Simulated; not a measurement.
# V_O-V_Sr (0) in a 54-atom cell of SrO (Fm-3m), part 2 of 2

One charge state (0) of a complex in SrO (Fm-3m), run in a cell of 54 host atoms with 1 O and 1 Sr taken out.

Plane-wave PAW DFT, r2SCAN; relaxation and single points of a defect supercell.

So far: The structure; Geometry, r2SCAN.

### 3. Single point on the relaxed structure

Level of this step: plane-wave PAW DFT, r2SCAN; single point of a neutral defect supercell on the structure relaxed with r2SCAN; PAW set soft_1.

The relaxed structure is kept and the sampling changed to a 2×2×2 shifted mesh. This run also reports how far each state near the gap is spread.

The sampling is now a 2×2×2 shifted mesh.

File q0.point/input.yaml:

```yaml
crystal:
  checkpoint: "../q0.relax.run"
  host: checkpoint
basis:
  ecutwfc: 500
  xc_grid: 2
hamiltonian:
  xc: r2scan
  pseudopotentials: { kind: paw, paw: { folder: soft_1 } }
kpoints:
  mp_grid: { grid: [2, 2, 2], shift: [0.5, 0.5, 0.5] }
scf:
  occupations: { method: fermi_dirac, width: 0.01 }
  max_iter: 60
output:
  forces: true
  eigenvalues: true
  charged_corrections:
    epsilon: 3.86
    static_epsilon: 21.43
    defect_position: [0.583333, 0.583333, 0.416667]
  eigenstates: { localisation: true }
  populations: true
  band_densities: [{ bands: [v1, v1] }, { bands: [c1, c1] }]
  write_density: true
  write_potential: true
  volumetric_format: npy
  elf: true
checkpoint:
  read: "../q0.relax.run"
  write: "../q0.point.run"
  compress: false
  write_wavefunctions: false
  write_every: 100000
```

Launch:

```
$ dft run input.yaml --threads 4 --pin off --max-ram 15073MiB --backend cpu --events-out ev --progress --plain --runs-dir out
```

Numbers of over 12 decimals in the logs are rounded to 6 here.

What it wrote:

```text
[...]
crystal.checkpoint: the structure is that of <dir>, a `relax` run, at its step 4: its result, under r2scan at a charge of 0 e; 52 atoms read, 0 with a starting moment; crystal.structure_sha256 for this input is
[...]
Crystal: 52 atoms, lattice volume = 927.516 Å³
Basis set: ecut = 500 eV, 23505 PW (Γ), exchange–correlation on 160×160×160 points (8 copies of the dense FFT grid, shifted against one another)
Bands: 260, of which v1, the nominal top of the filled ones, is band 208 counted from 1 (207 counted from 0)
Symmetry: 1 space group operations
[...]
k-points: 4 of 8 (time reversal used)
[...]
Stability of the state it starts from, as read at its close in the unpolarized treatment: not read negative (Ritz values of 1 − χ₀K, real part plus size of imaginary part, from 1.0 to 1.2, by its mixing steps under no symmetry)
[...]
SCF iter   7: F=-107300.460427 eV  HF=-107300.460427 eV  |F-HF|=2.98e-9  |Δ(HF+E_count)|=   2.75e-9  Δρ=6.71e-7  dr2=9.58e-9  dr2_τ=1.79e-10  ethr=2.40e-11  ⟨swp⟩=9.0  Hψ=6669  notcnv=0
SCF 1 converged in 7 iterations: F = -107300.460427 eV  dr2 = 9.58e-9
[...]
SCF converged after 7 iterations
Free energy (F): -107300.460427 eV
[...]
Internal energy: -107300.460427 eV  (E = F + TS)
E sigma→0 (E₀):  -107300.460427 eV
Fermi energy:    8.490531 eV
[...]
--- Forces (eV/Å), atoms counted from 1 ---
  atom   1  Sr    -0.00244646    -0.00133007     0.00339903
  atom   2  O     -0.00188629    -0.00266546     0.00594899
  [... 12 atoms left out ...]
  atom  15  Sr     0.00089691     0.00011962     0.00195176
  [... 9 atoms left out ...]
  atom  25  Sr    -0.00351349    -0.00234679     0.00368956
  [... 4 atoms left out ...]
  atom  30  Sr    -0.00304017     0.01122835     0.00772811
  [... 1 atom left out ...]
  atom  32  Sr    -0.01641052     0.00254268     0.01034474
  atom  33  O      0.00196912     0.00143844     0.00068370
  [... 1 atom left out ...]
  atom  35  O      0.00259924    -0.00193151     0.00186760
  [... 6 atoms left out ...]
  atom  42  Sr     0.01249869    -0.00465888     0.00668034
  [... 1 atom left out ...]
  atom  44  Sr     0.00342965    -0.01649771     0.01112717
  atom  45  O      0.00038471     0.00191778    -0.00045065
  [... 1 atom left out ...]
  atom  47  O     -0.00203277     0.00280131     0.00280839
  [... 5 atoms left out ...]
  max |Σ_I F_I| component: 6.83e-3 eV/Å
--- Band table (eV) ---
[...]
[... further k-points left out ...]
--- Löwdin populations: 52 sites ---
  site symbol       q [e]
     0     Sr      8.3310
     1      O      7.3777
  [... 12 atoms left out ...]
    14     Sr      8.3285
  [... 9 atoms left out ...]
    24     Sr      8.3285
  [... 4 atoms left out ...]
    29     Sr      8.3175
  [... 1 atom left out ...]
    31     Sr      8.3176
    32      O      7.3827
  [... 1 atom left out ...]
    34      O      7.3827
  [... 6 atoms left out ...]
    41     Sr      8.3175
  [... 1 atom left out ...]
    43     Sr      8.3176
    44      O      7.3827
  [... 1 atom left out ...]
    46      O      7.3827
  [... 5 atoms left out ...]
  spilling = 0.018542 (of n_electrons = 416.000000)
--- Band densities, each state counted as filled ---
  window                                       electrons  max residual (eV)  cut levels
  bands: [v1, v1]                               2.000000             3.4e-9           0
  bands: [c1, c1]                               2.000000             3.8e-4           0
```

It took 1.9 min on 4 threads of Arm Neoverse V2, shared host; peak memory 5.4 GiB; 7.2 min of CPU time.

Under r2SCAN at a 2×2×2 shifted mesh the largest force component on this structure is 0.02 eV/Å.

States next to the filling edge at the first k-point, on the run's own zero (eigenstates.tsv). The participation number counts the atoms that a state is spread over, of 52; bands count from 0.

| spin | band | energy (eV) | occupation | participation | largest share on | share |
| --- | --- | --- | --- | --- | --- | --- |
| both | 202 | 6.957 | 2.00 | 16.4 | O45 | 0.13 |
| both | 203 | 6.989 | 2.00 | 24.3 | O35 | 0.07 |
| both | 204 | 7.039 | 2.00 | 6.8 | O29 | 0.35 |
| both | 205 | 7.088 | 2.00 | 10.1 | O45 | 0.13 |
| both | 206 | 7.132 | 2.00 | 12.0 | O43 | 0.11 |
| both | 207 | 7.248 | 2.00 | 8.4 | O45 | 0.16 |
| both | 208 | 9.726 | 0.00 | 8.7 | Sr48 | 0.17 |
| both | 209 | 11.425 | 0.00 | 39.5 | Sr34 | 0.05 |
| both | 210 | 11.459 | 0.00 | 46.1 | Sr1 | 0.03 |
| both | 211 | 11.484 | 0.00 | 45.9 | Sr48 | 0.04 |
| both | 212 | 11.934 | 0.00 | 37.9 | Sr48 | 0.08 |

Under r2SCAN at the first k-point of a 2×2×2 shifted mesh, the highest filled state is spread over 8 of 52 atoms, and the lowest empty one, 2.48 eV above it, is spread over 9 of 52 atoms.

Valence electrons by atom (Löwdin), nearest atoms first, with the excess over far atoms of the same element, which can also hold differences between inequivalent host sites (the log counts sites from 0):

| atom | distance from the centre (Å) | electrons | excess |
| --- | --- | --- | --- |
| Sr30 | 3.03 | 8.318 | -0.014 |
| Sr42 | 3.03 | 8.318 | -0.014 |
| Sr32 | 3.04 | 8.318 | -0.014 |
| Sr44 | 3.04 | 8.318 | -0.014 |
| O33 | 3.05 | 7.383 | 0.009 |
| O45 | 3.06 | 7.383 | 0.009 |
| O35 | 3.06 | 7.383 | 0.009 |
| O47 | 3.06 | 7.383 | 0.009 |

Smooth density of the highest filled band in the ac plane at fractional y = 0.583, through the centre.

Ten steps, logarithmic in the rise over the least value, from '_' (0.00 × 1e-2 Å⁻³) to '@' (3.69 × 1e-2 Å⁻³), each cell a mean:
```
__....____________..--++****==::..____________________________
____________________..::--==--::..____________________________
__________..........____........______________________________
________....::::::::::....::..________________________________
__________........::::::..::::..______________________________
________________::--++==--::....______________________________
______________::==**%%%%##++--..______________________________
______________::==**%%@@@@%%++--..____________________________
______________..--++##%%@@%%**==::____________________________
________________..--==******++==::____________________________
______________......::----====--..____________________________
______________::------::::..::....____________________________
________....__::==++++++==::..__________________....__________
__________......==##%%%%**==--..__________________....________
....______..::..::**@@@@@@##++::..____________________________
......______..::..--##@@@@%%**==..____________________________
______________..::::--**####**==::____________________________
________________..::::::--====--::____________________________
____________________..............____________________________
________________________..::..__________________....__________
__________________..::......::..________________......________
__________________::====--::....______________________________
..________________::++##**==::..______________________________
......__________..::++####**==::______________________________
```
Columns run along a (10.9 Å), rows up along c (10.9 Å).

Smooth density of the lowest empty band in the ac plane at fractional y = 0.583, through the centre.

Ten steps, logarithmic in the rise over the least value, from '_' (0.000 Å⁻³) to '@' (0.084 Å⁻³), each cell a mean:
```
____......______________________________......________________
____........____________________________......________________
__________________________________________..__________________
__________________________________________..__________________
________________________________________......________________
__________________________________________....________________
______________________________________________________________
______________________________________________________________
______________________________..::::::..____..________________
____________________________..::--====--::..__________________
________________________....::--==++++++++==::......__________
________________________..::--==++**######**++--..::::________
________________________..::--==++**##%%%%%%%%**==::::..______
__________________________..--==++####%%@@@@@@%%##++::......__
____......__________________::==++**##%%@@@@@@@@@@%%**--__....
..__........________________..--==**##%%@@@@@@@@@@%%##++--__..
______......__________________::--++**##%%@@@@@@@@@@%%##++::__
________________________________::--++**##%%@@@@@@@@%%##++==::
..______________________________..::--==****##%%%%%%##**++==::
____________________________________..::--====++++++++++==--..
____________________________________________..............____
______________________________________________..::::::..____..
..__________________________________________..____............
______..______________________________________________________
```
Columns run along a (10.9 Å), rows up along c (10.9 Å).

ELF in the ac plane at fractional y = 0.583, through the centre. It is the smooth field of the valence electrons, not physical close to the nuclei.

Ten even steps from '0' (0.01) to '9' (0.86), each cell a mean:
```
6765300003567652000146665200014
1111000000111111000001111100000
0023310000012431000000244310000
0169973001016998400000589961001
2149997213313899820231279994124
7414998415741489941476226995137
9851367314885125631489731353138
9986101102688510100479984100027
6776310001467641000256765200014
1111100000134431000011211100000
0134420000001111000000133310000
0169985100000000000000378861000
2049998301221000000000379983024
7414898413554200000000037873137
9851255214787520000000001321148
9985100015888641000000000000147
6775300003565431000000000000025
1111000000111100000000110000000
0134420000013553100000355300000
0279973000016998610100378730011
2159997113313899830342158972135
7415897216752279841477315884147
9851254116897213421489841353138
9985100015899730000379984100027
```
Columns run along a (10.9 Å), rows up along c (10.9 Å).

From the caveats of place-levels on the r2SCAN run of this state at a 2×2×2 shifted mesh, each cut to its opening words:

- charge 0: its alignment with the host at atomic sites is doubtful: the cell is too small to show whether the defect's potential has decayed: take a larger one
- charge 0: the far atoms show a dipole or second moment of the defect's charge, for which the correction takes or leaves out 4.856 eV: further moments aren't read, and [...]

### 4. Results

| Quantity | Value |
| --- | --- |
| charge | 0 |
| total moment | none, the run has no spin polarisation |
| energy gained in the first finished relaxation of this state as set up | 3.03 eV, from the randomly displaced start |
| largest displacement from the ideal sites | 0.22 Å |
| atoms nearest to the centre | Sr 3.03, Sr 3.03, Sr 3.04, Sr 3.04, O 3.05, O 3.06, O 3.06, O 3.06 Å |
| highest filled state at the first k-point | spread over 8 of 52 atoms |
| lowest empty state at the first k-point | 2.48 eV above it, spread over 9 of 52 atoms |

What this shows: At charge 0 the cell relaxes by 3.03 eV from its start (a figure that depends in part on that start) in its first finished relaxation; after the last one (r2SCAN) atoms stand up to 0.22 Å from the ideal sites; at the first k-point the highest filled state is spread over 8 of 52 atoms and the lowest empty one lies 2.48 eV above it. place-levels (r2SCAN) holds charge 0 at 0 μB (lowest) and 2 μB (2.13 eV over the lowest), and puts (+1/0) at 0.09 eV and (0/−1) at 2.31 eV above the valence top, with a gap of 3.80 eV. The energy fell by 3.027 eV from the randomly displaced start; against the sites as typed, O29 ends farthest off, by 0.22 Å, once the mean shift is taken out. What this leaves open: r2SCAN makes the gap too small and tends to spread out bound carriers.

[Logs are printed without paths, hosts, clocks, repeated set-up lines and the standing remarks that a program may print on its own settings, such as how far it seeks lower states.]

[Hosts, paths, dates, database ids (printed as entryN), source tags and the programs' standing remarks are cut or masked in the printed files.]

[A defect's name tells the site on which it was built; relaxed atoms can leave that site.]

[For some hosts the program warned that the k-mesh of the response run may be too coarse for force constants and the static dielectric constant; such warnings are not shown here.]
